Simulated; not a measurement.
# Bands by layer and vacuum level of trilayer T-GeI2, part 3 of 3

How far below the vacuum do the levels of trilayer T-GeI2 lie, and where along the normal do they sit?

DFT, PBEsol, plane-wave PAW, default files, scalar-relativistic (the session's first sound run).

So far, gap on the k-mesh (eV): step 2 (relaxation) 1.86; step 3 (bands by layer) 1.86.

## 4. With spin–orbit coupling

This step: DFT, PBEsol, plane-wave PAW, default files, with spin-orbit coupling.

Spin–orbit coupling splits and shifts levels of heavy atoms, so the bands are solved again with spinors.

input.yaml reads:

```yaml
crystal:
  lattice:
    - [4.1300000002, 0.0, 0.0]
    - [-2.0650000001, 3.5766849178, 0.0]
    - [0.0, 0.0, 31.975]
  atoms:
    - { symbol: I, position: [0.3333333333, 0.6666666667, 0.76009024] }
    - { symbol: Ge, position: [0.0, 0.0, 0.7055302066] }
    - { symbol: I, position: [0.6666666667, 0.3333333333, 0.6509871462] }
    - { symbol: I, position: [0.3333333333, 0.6666666667, 0.5543682757] }
    - { symbol: Ge, position: [0.0, 0.0, 0.5] }
    - { symbol: I, position: [0.6666666667, 0.3333333333, 0.4456317243] }
    - { symbol: I, position: [0.3333333333, 0.6666666667, 0.3490128538] }
    - { symbol: Ge, position: [0.0, 0.0, 0.2944697934] }
    - { symbol: I, position: [0.6666666667, 0.3333333333, 0.23990976] }
kpoints:
  mp_grid: { grid: [6, 6, 1] }
  band_path:
    path:
      - [0.3333333333333, 0.3333333333333, 0.0]
      - [0.0, 0.0, 0.0]
      - [0.5, 0.0, 0.0]
      - [0.3333333333333, 0.3333333333333, 0.0]
    npoints: 20
scf:
  occupations: { method: fermi_dirac, width: 0.02 }
  n_extra_bands: 32
hamiltonian:
  xc: pbesol
  pseudopotentials: { kind: paw_fr }
output:
  forces: true
  write_potential: true
  volumetric_format: []
  fatbands: true
magnetization:
  noncollinear: true
  spin_orbit: true
```

On the command line:

```
dft run input.yaml --threads 4 --pin off --max-ram 12288MiB --backend cpu --events-out ev --progress --plain --runs-dir out
```

Numbers of over 12 decimals in the logs are rounded to 6 here.

What it wrote:

```text
[...]
non-collinear run that drives no moment, with spin-orbit: no starting moment large enough to seed its density (crystal.atoms[].spin), no starting occupations that ask for one, no magnetisation constraint and no magnetic field, so the semilocal B_xc is pinned to zero
Crystal: 9 atoms, lattice volume = 472.325 Å³
Basis set: ecut = 420 eV, 9107 PW (Γ), exchange–correlation on 60×60×432 points (8 copies of the dense FFT grid, shifted against one another)
Bands: 176, of which v1, the nominal top of the filled ones, is band 144 counted from 1 (143 counted from 0)
Symmetry: 12 space group operations + 12 with time reversal
[...]
k-points: 7 of 36
Projection manifold: j_resolved (fully-relativistic pseudo-atomic orbitals)
[...]
SCF iter   1: F=—  HF=-57375.347887 eV  |F-HF|=—  |Δ(HF+E_count)|=         —  Δρ=8.91e-3  dr2=4.70e-1  dr2_m=0.00e0 (ungated)  ethr=3.47e-4  |M|=0.00e0 ∫|m|=0.00e0 μB  |m|>n=0.0e0 m-floor=0.0e0 τ_xc=0.0e0  β_m=0.30  ⟨swp⟩=6.6  Hψ=3935  notcnv=0  defer=2
[...]
spin=Noncollinear: Resta preconditioning applied to the charge; magnetization (m_x, m_y, m_z) channels mix plain (no charge-response kernel on spin).
SCF iter   2: F=—  HF=-57375.281432 eV  |F-HF|=—  |Δ(HF+E_count)|=   6.65e-2  Δρ=6.28e-3  dr2=1.98e-1  dr2_m=0.00e0 (ungated)  ethr=3.27e-4  |M|=0.00e0 ∫|m|=0.00e0 μB  |m|>n=0.0e0 m-floor=0.0e0 τ_xc=0.0e0  β_m=0.58  ⟨swp⟩=2.4  Hψ=735  notcnv=0  defer=84
[...]
SCF iter   9: F=-57375.249415 eV  HF=-57375.249415 eV  |F-HF|=7.63e-9  |Δ(HF+E_count)|=   6.17e-7  Δρ=1.75e-6  dr2=3.68e-8  dr2_m=0.00e0 (ungated)  ethr=6.94e-11  |M|=0.00e0 ∫|m|=0.00e0 μB  |m|>n=0.0e0 m-floor=0.0e0 τ_xc=0.0e0  ⟨swp⟩=20.3  Hψ=5238  notcnv=0
SCF 1 converged in 9 iterations: F = -57375.249415 eV  dr2 = 3.68e-8
[...]
SCF converged after 9 iterations
Magnetization: |M| = 0.0000 μB,  M = (+0.0000, +0.0000, +0.0000) μB
Absolute magnetization: 0.0000 μB (∫|m|)
  site 0: m = (+0.0000, +0.0000, +0.0000) μB, |m| = 0.0000 μB  (R = 1.22 Å)
  site 1: m = (+0.0000, +0.0000, +0.0000) μB, |m| = 0.0000 μB  (R = 1.22 Å)
  site 2: m = (+0.0000, +0.0000, +0.0000) μB, |m| = 0.0000 μB  (R = 1.22 Å)
  site 3: m = (+0.0000, +0.0000, +0.0000) μB, |m| = 0.0000 μB  (R = 1.22 Å)
  site 4: m = (+0.0000, +0.0000, +0.0000) μB, |m| = 0.0000 μB  (R = 1.22 Å)
  site 5: m = (+0.0000, +0.0000, +0.0000) μB, |m| = 0.0000 μB  (R = 1.22 Å)
  site 6: m = (+0.0000, +0.0000, +0.0000) μB, |m| = 0.0000 μB  (R = 1.22 Å)
  site 7: m = (+0.0000, +0.0000, +0.0000) μB, |m| = 0.0000 μB  (R = 1.22 Å)
  site 8: m = (+0.0000, +0.0000, +0.0000) μB, |m| = 0.0000 μB  (R = 1.22 Å)
Free energy (F): -57375.249415 eV
[...]
Internal energy: -57375.249415 eV  (E = F + TS)
E sigma→0 (E₀):  -57375.249415 eV
Fermi energy:    3.182257 eV
[...]
--- Forces (eV/Å), atoms counted from 1 ---
  atom   1  I     -0.00000000     0.00000000     0.08997604
  atom   2  Ge    -0.00000000    -0.00000000     0.03808903
  atom   3  I      0.00000000    -0.00000000     0.01208228
  atom   4  I      0.00000000     0.00000000     0.00875683
  atom   5  Ge     0.00000000    -0.00000000     0.00000000
  atom   6  I      0.00000000    -0.00000000    -0.00875683
  atom   7  I     -0.00000000     0.00000000    -0.01208228
  atom   8  Ge     0.00000000     0.00000000    -0.03808903
  atom   9  I      0.00000000    -0.00000000    -0.08997604
  max |Σ_I F_I| component: 1.39e-17 eV/Å
--- Band table (eV; the first three rows and the last of 7) ---
  k-point 0: bands = [... 140 lower, 1.9376, 1.9376, 2.3205, 2.3205, 4.0291, 4.0291, 4.1298, 4.1298, ... 28 higher]
  k-point 1: bands = [... 140 lower, 2.1252, 2.1252, 2.2870, 2.2870, 4.3811, 4.3811, 4.5722, 4.5722, ... 28 higher]
  k-point 2: bands = [... 140 lower, 1.5403, 1.5403, 1.7796, 1.7796, 4.6424, 4.6424, 4.8624, 4.8624, ... 28 higher]
  k-point 6: bands = [... 140 lower, 1.6113, 1.6113, 1.9678, 1.9678, 5.0874, 5.0874, 5.1115, 5.1115, ... 28 higher]
```

The job ended after 18 min (4 threads of Arm Neoverse V1, shared host; peak memory 6.9 GiB; 73 min of CPU time).

This step gave:

| Item | Value |
| --- | --- |
| free energy | -57375.2494 eV |
| Fermi energy | 3.182 eV |
| gap on the k-mesh | 1.709 eV |
| gap on the path | 1.706 eV |
| least direct gap on the path | 1.709 eV |
| valence top on path | 0.0028 eV |
| ionisation potential, upper face | 5.367 eV |
| upper vacuum level less the lowest empty level (Kohn–Sham affinity) | 3.659 eV |
| ionisation potential, lower face | 5.367 eV |

Electronic bands along the path, in eV, zero at the valence-band maximum; v1 is the highest filled band, c1 the lowest empty one:

```tsv
point	v4	v3	v2	v1	c1	c2	c3	c4
K	-0.71	-0.71	-0.35	-0.35	2.77	2.77	2.79	2.79
halfway	-0.35	-0.35	-0.31	-0.31	2.51	2.51	2.58	2.58
Γ	-0.38	-0.38	0.00	0.00	1.71	1.71	1.81	1.81
halfway	-0.47	-0.47	-0.22	-0.22	2.20	2.20	2.45	2.45
M	-1.11	-1.11	-0.74	-0.74	2.27	2.27	2.53	2.53
halfway	-0.71	-0.71	-0.68	-0.68	2.78	2.78	2.83	2.83
K	-0.71	-0.71	-0.35	-0.35	2.77	2.77	2.79	2.79
```

The two runs compared:

```tsv
quantity	this run	base run	difference
ionisation potential, upper face (eV)	5.3674	5.4803	-0.113
upper vacuum level less the lowest empty level (Kohn–Sham affinity) (eV)	3.6588	3.6403	0.0185
gap on the path (eV)	1.7058	1.84	-0.134
gap on the k-mesh (eV)	1.7086	1.8641	-0.156
```

The two runs differ clearly in the gap on the k-mesh: 1.71 eV against 1.86 eV.

## 5. Other settings: total_charge = 1 and scf.lower_state_search = "light"

This step: DFT, PBEsol, plane-wave PAW, default files, scalar-relativistic; changed: total_charge = 1, scf.lower_state_search = "light".

Some settings are changed to see whether the read-outs move.

Edit input.yaml of step 4 so:

```diff
@@ -17,15 +17,9 @@
   mp_grid: { grid: [6, 6, 1] }
-  band_path:
-    path:
-      - [0.3333333333333, 0.3333333333333, 0.0]
-      - [0.0, 0.0, 0.0]
-      - [0.5, 0.0, 0.0]
-      - [0.3333333333333, 0.3333333333333, 0.0]
-    npoints: 20
 scf:
   occupations: { method: fermi_dirac, width: 0.02 }
-  n_extra_bands: 32
+  n_extra_bands: 16
+  lower_state_search: light
 hamiltonian:
   xc: pbesol
-  pseudopotentials: { kind: paw_fr }
+  pseudopotentials: { kind: paw }
 output:
@@ -34,5 +28,7 @@
   volumetric_format: []
-  fatbands: true
-magnetization:
-  noncollinear: true
-  spin_orbit: true
+  dos:
+    projected: true
+    de: 0.05
+    e_range: [-30, 12]
+    method: { smearing: { sigma: 0.12, scheme: gaussian } }
+total_charge: 1
```

What it wrote:

```text
[...]
Crystal: 9 atoms, lattice volume = 472.325 Å³
Basis set: ecut = 420 eV, 9107 PW (Γ), exchange–correlation on 60×60×432 points (8 copies of the dense FFT grid, shifted against one another)
Bands: 88, of which v1, the nominal top of the filled ones, is band 72 counted from 1 (71 counted from 0)
Symmetry: 12 space group operations
[...]
k-points: 7 of 36
[...]
SCF iter   1: F=—  HF=-57382.205804 eV  |F-HF|=—  |Δ(HF+E_count)|=         —  Δρ=7.05e-2  dr2=1.01e3  ethr=1.77e-3  ⟨swp⟩=14.3  Hψ=3939  notcnv=0  defer=12
[...]
SCF iter  15: F=-57358.046719 eV  HF=-57358.046719 eV  |F-HF|=1.20e-8  |Δ(HF+E_count)|=   1.61e-8  Δρ=1.21e-6  dr2=1.42e-8  ethr=6.99e-11  ⟨swp⟩=27.7  Hψ=6042  notcnv=0
SCF 1 converged in 15 iterations: F = -57358.046719 eV  dr2 = 1.42e-8
[...]
SCF converged after 15 iterations
Free energy (F): -57358.046719 eV
[...]
Internal energy: -57358.037376 eV  (E = F + TS)
E sigma→0 (E₀):  -57358.042047 eV
Entropy (-TS):   -0.009343 eV (-1.038 meV/atom)
Fermi energy:    -0.365219 eV
[...]
--- Forces (eV/Å), atoms counted from 1 ---
  atom   1  I     -0.00000000     0.00000000     0.01871289
  atom   2  Ge    -0.00000000     0.00000000     0.37603388
  atom   3  I     -0.00000000    -0.00000000    -0.04496648
  atom   4  I      0.00000000     0.00000000     0.01674053
  atom   5  Ge     0.00000000     0.00000000     0.00000000
  atom   6  I      0.00000000    -0.00000000    -0.01674053
  atom   7  I      0.00000000     0.00000000     0.04496648
  atom   8  Ge     0.00000000    -0.00000000    -0.37603388
  atom   9  I      0.00000000    -0.00000000    -0.01871289
  max |Σ_I F_I| component: 2.08e-17 eV/Å
--- Band table (eV; the first three rows and the last of 7) ---
  k-point 0: bands = [... 68 lower, -1.1987, -1.0640, -0.5368, -0.1929, 1.7142, 1.8456, 1.9450, 2.2461, ... 12 higher]
  k-point 1: bands = [... 68 lower, -1.1271, -0.4779, -0.2867, -0.1682, 2.0603, 2.2916, 2.5024, 2.5681, ... 12 higher]
  k-point 2: bands = [... 68 lower, -1.2871, -1.2136, -0.9094, -0.7196, 2.3394, 2.6174, 2.8496, 2.9100, ... 12 higher]
  k-point 6: bands = [... 68 lower, -1.5603, -1.1268, -0.7264, -0.4222, 2.7763, 2.7763, 3.3172, 3.3172, ... 12 higher]
```

Wall time 11 s (4 threads); peak memory 1.3 GiB.

Numbers from this step:

- free energy: -57358.0467 eV
- energy at zero smearing: -57358.0420 eV
- smearing term TS: 0.009343 eV
- Fermi energy: -0.3652 eV
- zero of energy: Fermi level
- share of occupied states in no projected shell: 0.0038 of the occupied states in the window
- DOS at the Fermi level: 5.714 states/eV/cell

Simulated valence spectra by photon energy, shown to 13 eV, since a deeper line would dwarf them at some energies; the 100 % can be that line's tail at the edge; this run's widths, added to any smearing of the DOS itself: Gaussian 0.15 eV, Lorentzian 0.2 eV. The intensity by binding energy, zero at the Fermi level; values in % of the maximum within 13 eV:

```tsv
binding energy (eV)	21.2 eV	150 eV	250 eV	1486.7 eV	9251.7 eV
-1.0	1.58	0.695	0.956	1.23	0.626
-0.5	3.30	1.36	1.88	2.59	1.34
0.0	23.1	9.78	13.3	19.2	10.3
0.5	45.4	17.7	24.7	36.1	19.1
1.0	85.9	23.4	36.8	58.9	29.2
1.5	94.5	25.8	40.7	63.5	30.8
2.0	62.7	17.8	28.1	43.8	21.1
2.5	52.4	15.7	24.9	37.4	17.5
3.0	61.9	19.1	30.0	44.6	20.9
3.5	46.0	14.0	22.4	34.1	15.9
4.0	35.4	11.3	17.8	25.6	11.7
4.5	11.1	3.66	5.75	8.45	3.93
5.0	2.27	1.16	1.58	1.92	0.968
5.5	1.26	1.01	1.25	1.31	0.733
6.0	0.996	1.32	1.50	1.46	0.924
6.5	1.71	4.15	4.39	4.41	3.16
7.0	6.92	20.1	20.8	21.4	15.6
7.5	10.9	32.6	33.7	34.6	24.4
8.0	3.06	8.77	9.15	9.28	6.45
8.5	0.629	1.83	1.94	1.72	1.21
9.0	0.359	1.22	1.31	1.02	0.745
9.5	0.258	1.14	1.22	0.892	0.691
10.0	0.203	1.29	1.36	0.997	0.830
10.5	0.167	1.75	1.81	1.40	1.25
11.0	-	3.15	3.20	2.71	2.55
11.5	-	13.3	12.9	11.7	11.4
12.0	-	98.5	98.5	97.1	96.8
12.5	-	43.4	45.8	48.5	48.1
```

Spectra as before, but with a recipe of its own (widths, and in some runs the light), which changes peak heights and what is resolved: Gaussian 0.15 eV, Lorentzian 0.2 eV plus 0 times the binding energy, linear light, analyser at 10°, emission 45° from the normal, Fermi edge at 300 K; some photon energies differ too.

The free energy moves by 103.2 meV an atom against the base run.

## 6. Outcome

```
ionisation potential          : 5.48 eV
electron affinity (Kohn–Sham) : 3.64 eV
```

What this shows: The valence top of trilayer T-GeI2 lies 5.48 eV below the vacuum and the lowest empty level 3.64 eV without spin–orbit coupling (5.37 and 3.66 eV with it). The gap on the path is nearly direct (the least direct gap, at Γ, is within 0.03 eV); with spin–orbit coupling it is nearly direct (the least direct gap, at Γ, is within 0.03 eV), 1.71 eV. At 21.2 eV the valence spectrum has its highest listed peaks within 10.7 eV at 0.6 eV (I 5p), 1.4 eV (I 5p), 1.8 eV (I 5p), 2.4 eV (I 5p) and 3.1 eV (I 5p). At 1486.7 eV the valence spectrum has its highest listed peaks within 13 eV at 1.2 eV (I 5p), 1.4 eV (I 5p), 1.9 eV (I 5p), 2.4 eV (I 5p) and 12.3 eV (I 5s), and the deeper Ge 3d line at 24.3 eV is higher still (without the spin–orbit splitting that a measurement shows). The shell named is the one with most of the intensity, cross sections included, not always the one with most states there. In the main run, from 1486.7 eV towards hard X-rays the I 5s share grows by 29 points, as its cross section falls more slowly with photon energy than those of the shells it gains on. With spin-orbit coupling on, the ionisation potential moves from 5.48 to 5.37 eV. The in-plane lattice is the parent's, not this functional's own, and band edges are sensitive to such strain. Where the k-mesh misses a band edge that the path finds, ionisation potential and affinity are moved to the path's edges (step: bands). Semilocal functionals put filled localised shells such as Ge 3d too near the top of the filled states. The affinity uses the Kohn–Sham gap, which is too small, so the true affinity is lower and the true ionisation potential usually higher.

[Logs are printed without paths, hosts, clocks, repeated set-up lines and the standing remarks that a program may print on its own settings, such as how far it seeks lower states.]

[Hosts, paths, dates, database ids (printed as entryN), source tags and the programs' standing remarks are cut or masked in the printed files.]

[Maps of the electrostatic potential energy from the program leave out the sawtooth potential of an applied field or a dipole correction, so their vacuum need not be flat; work functions include it.]
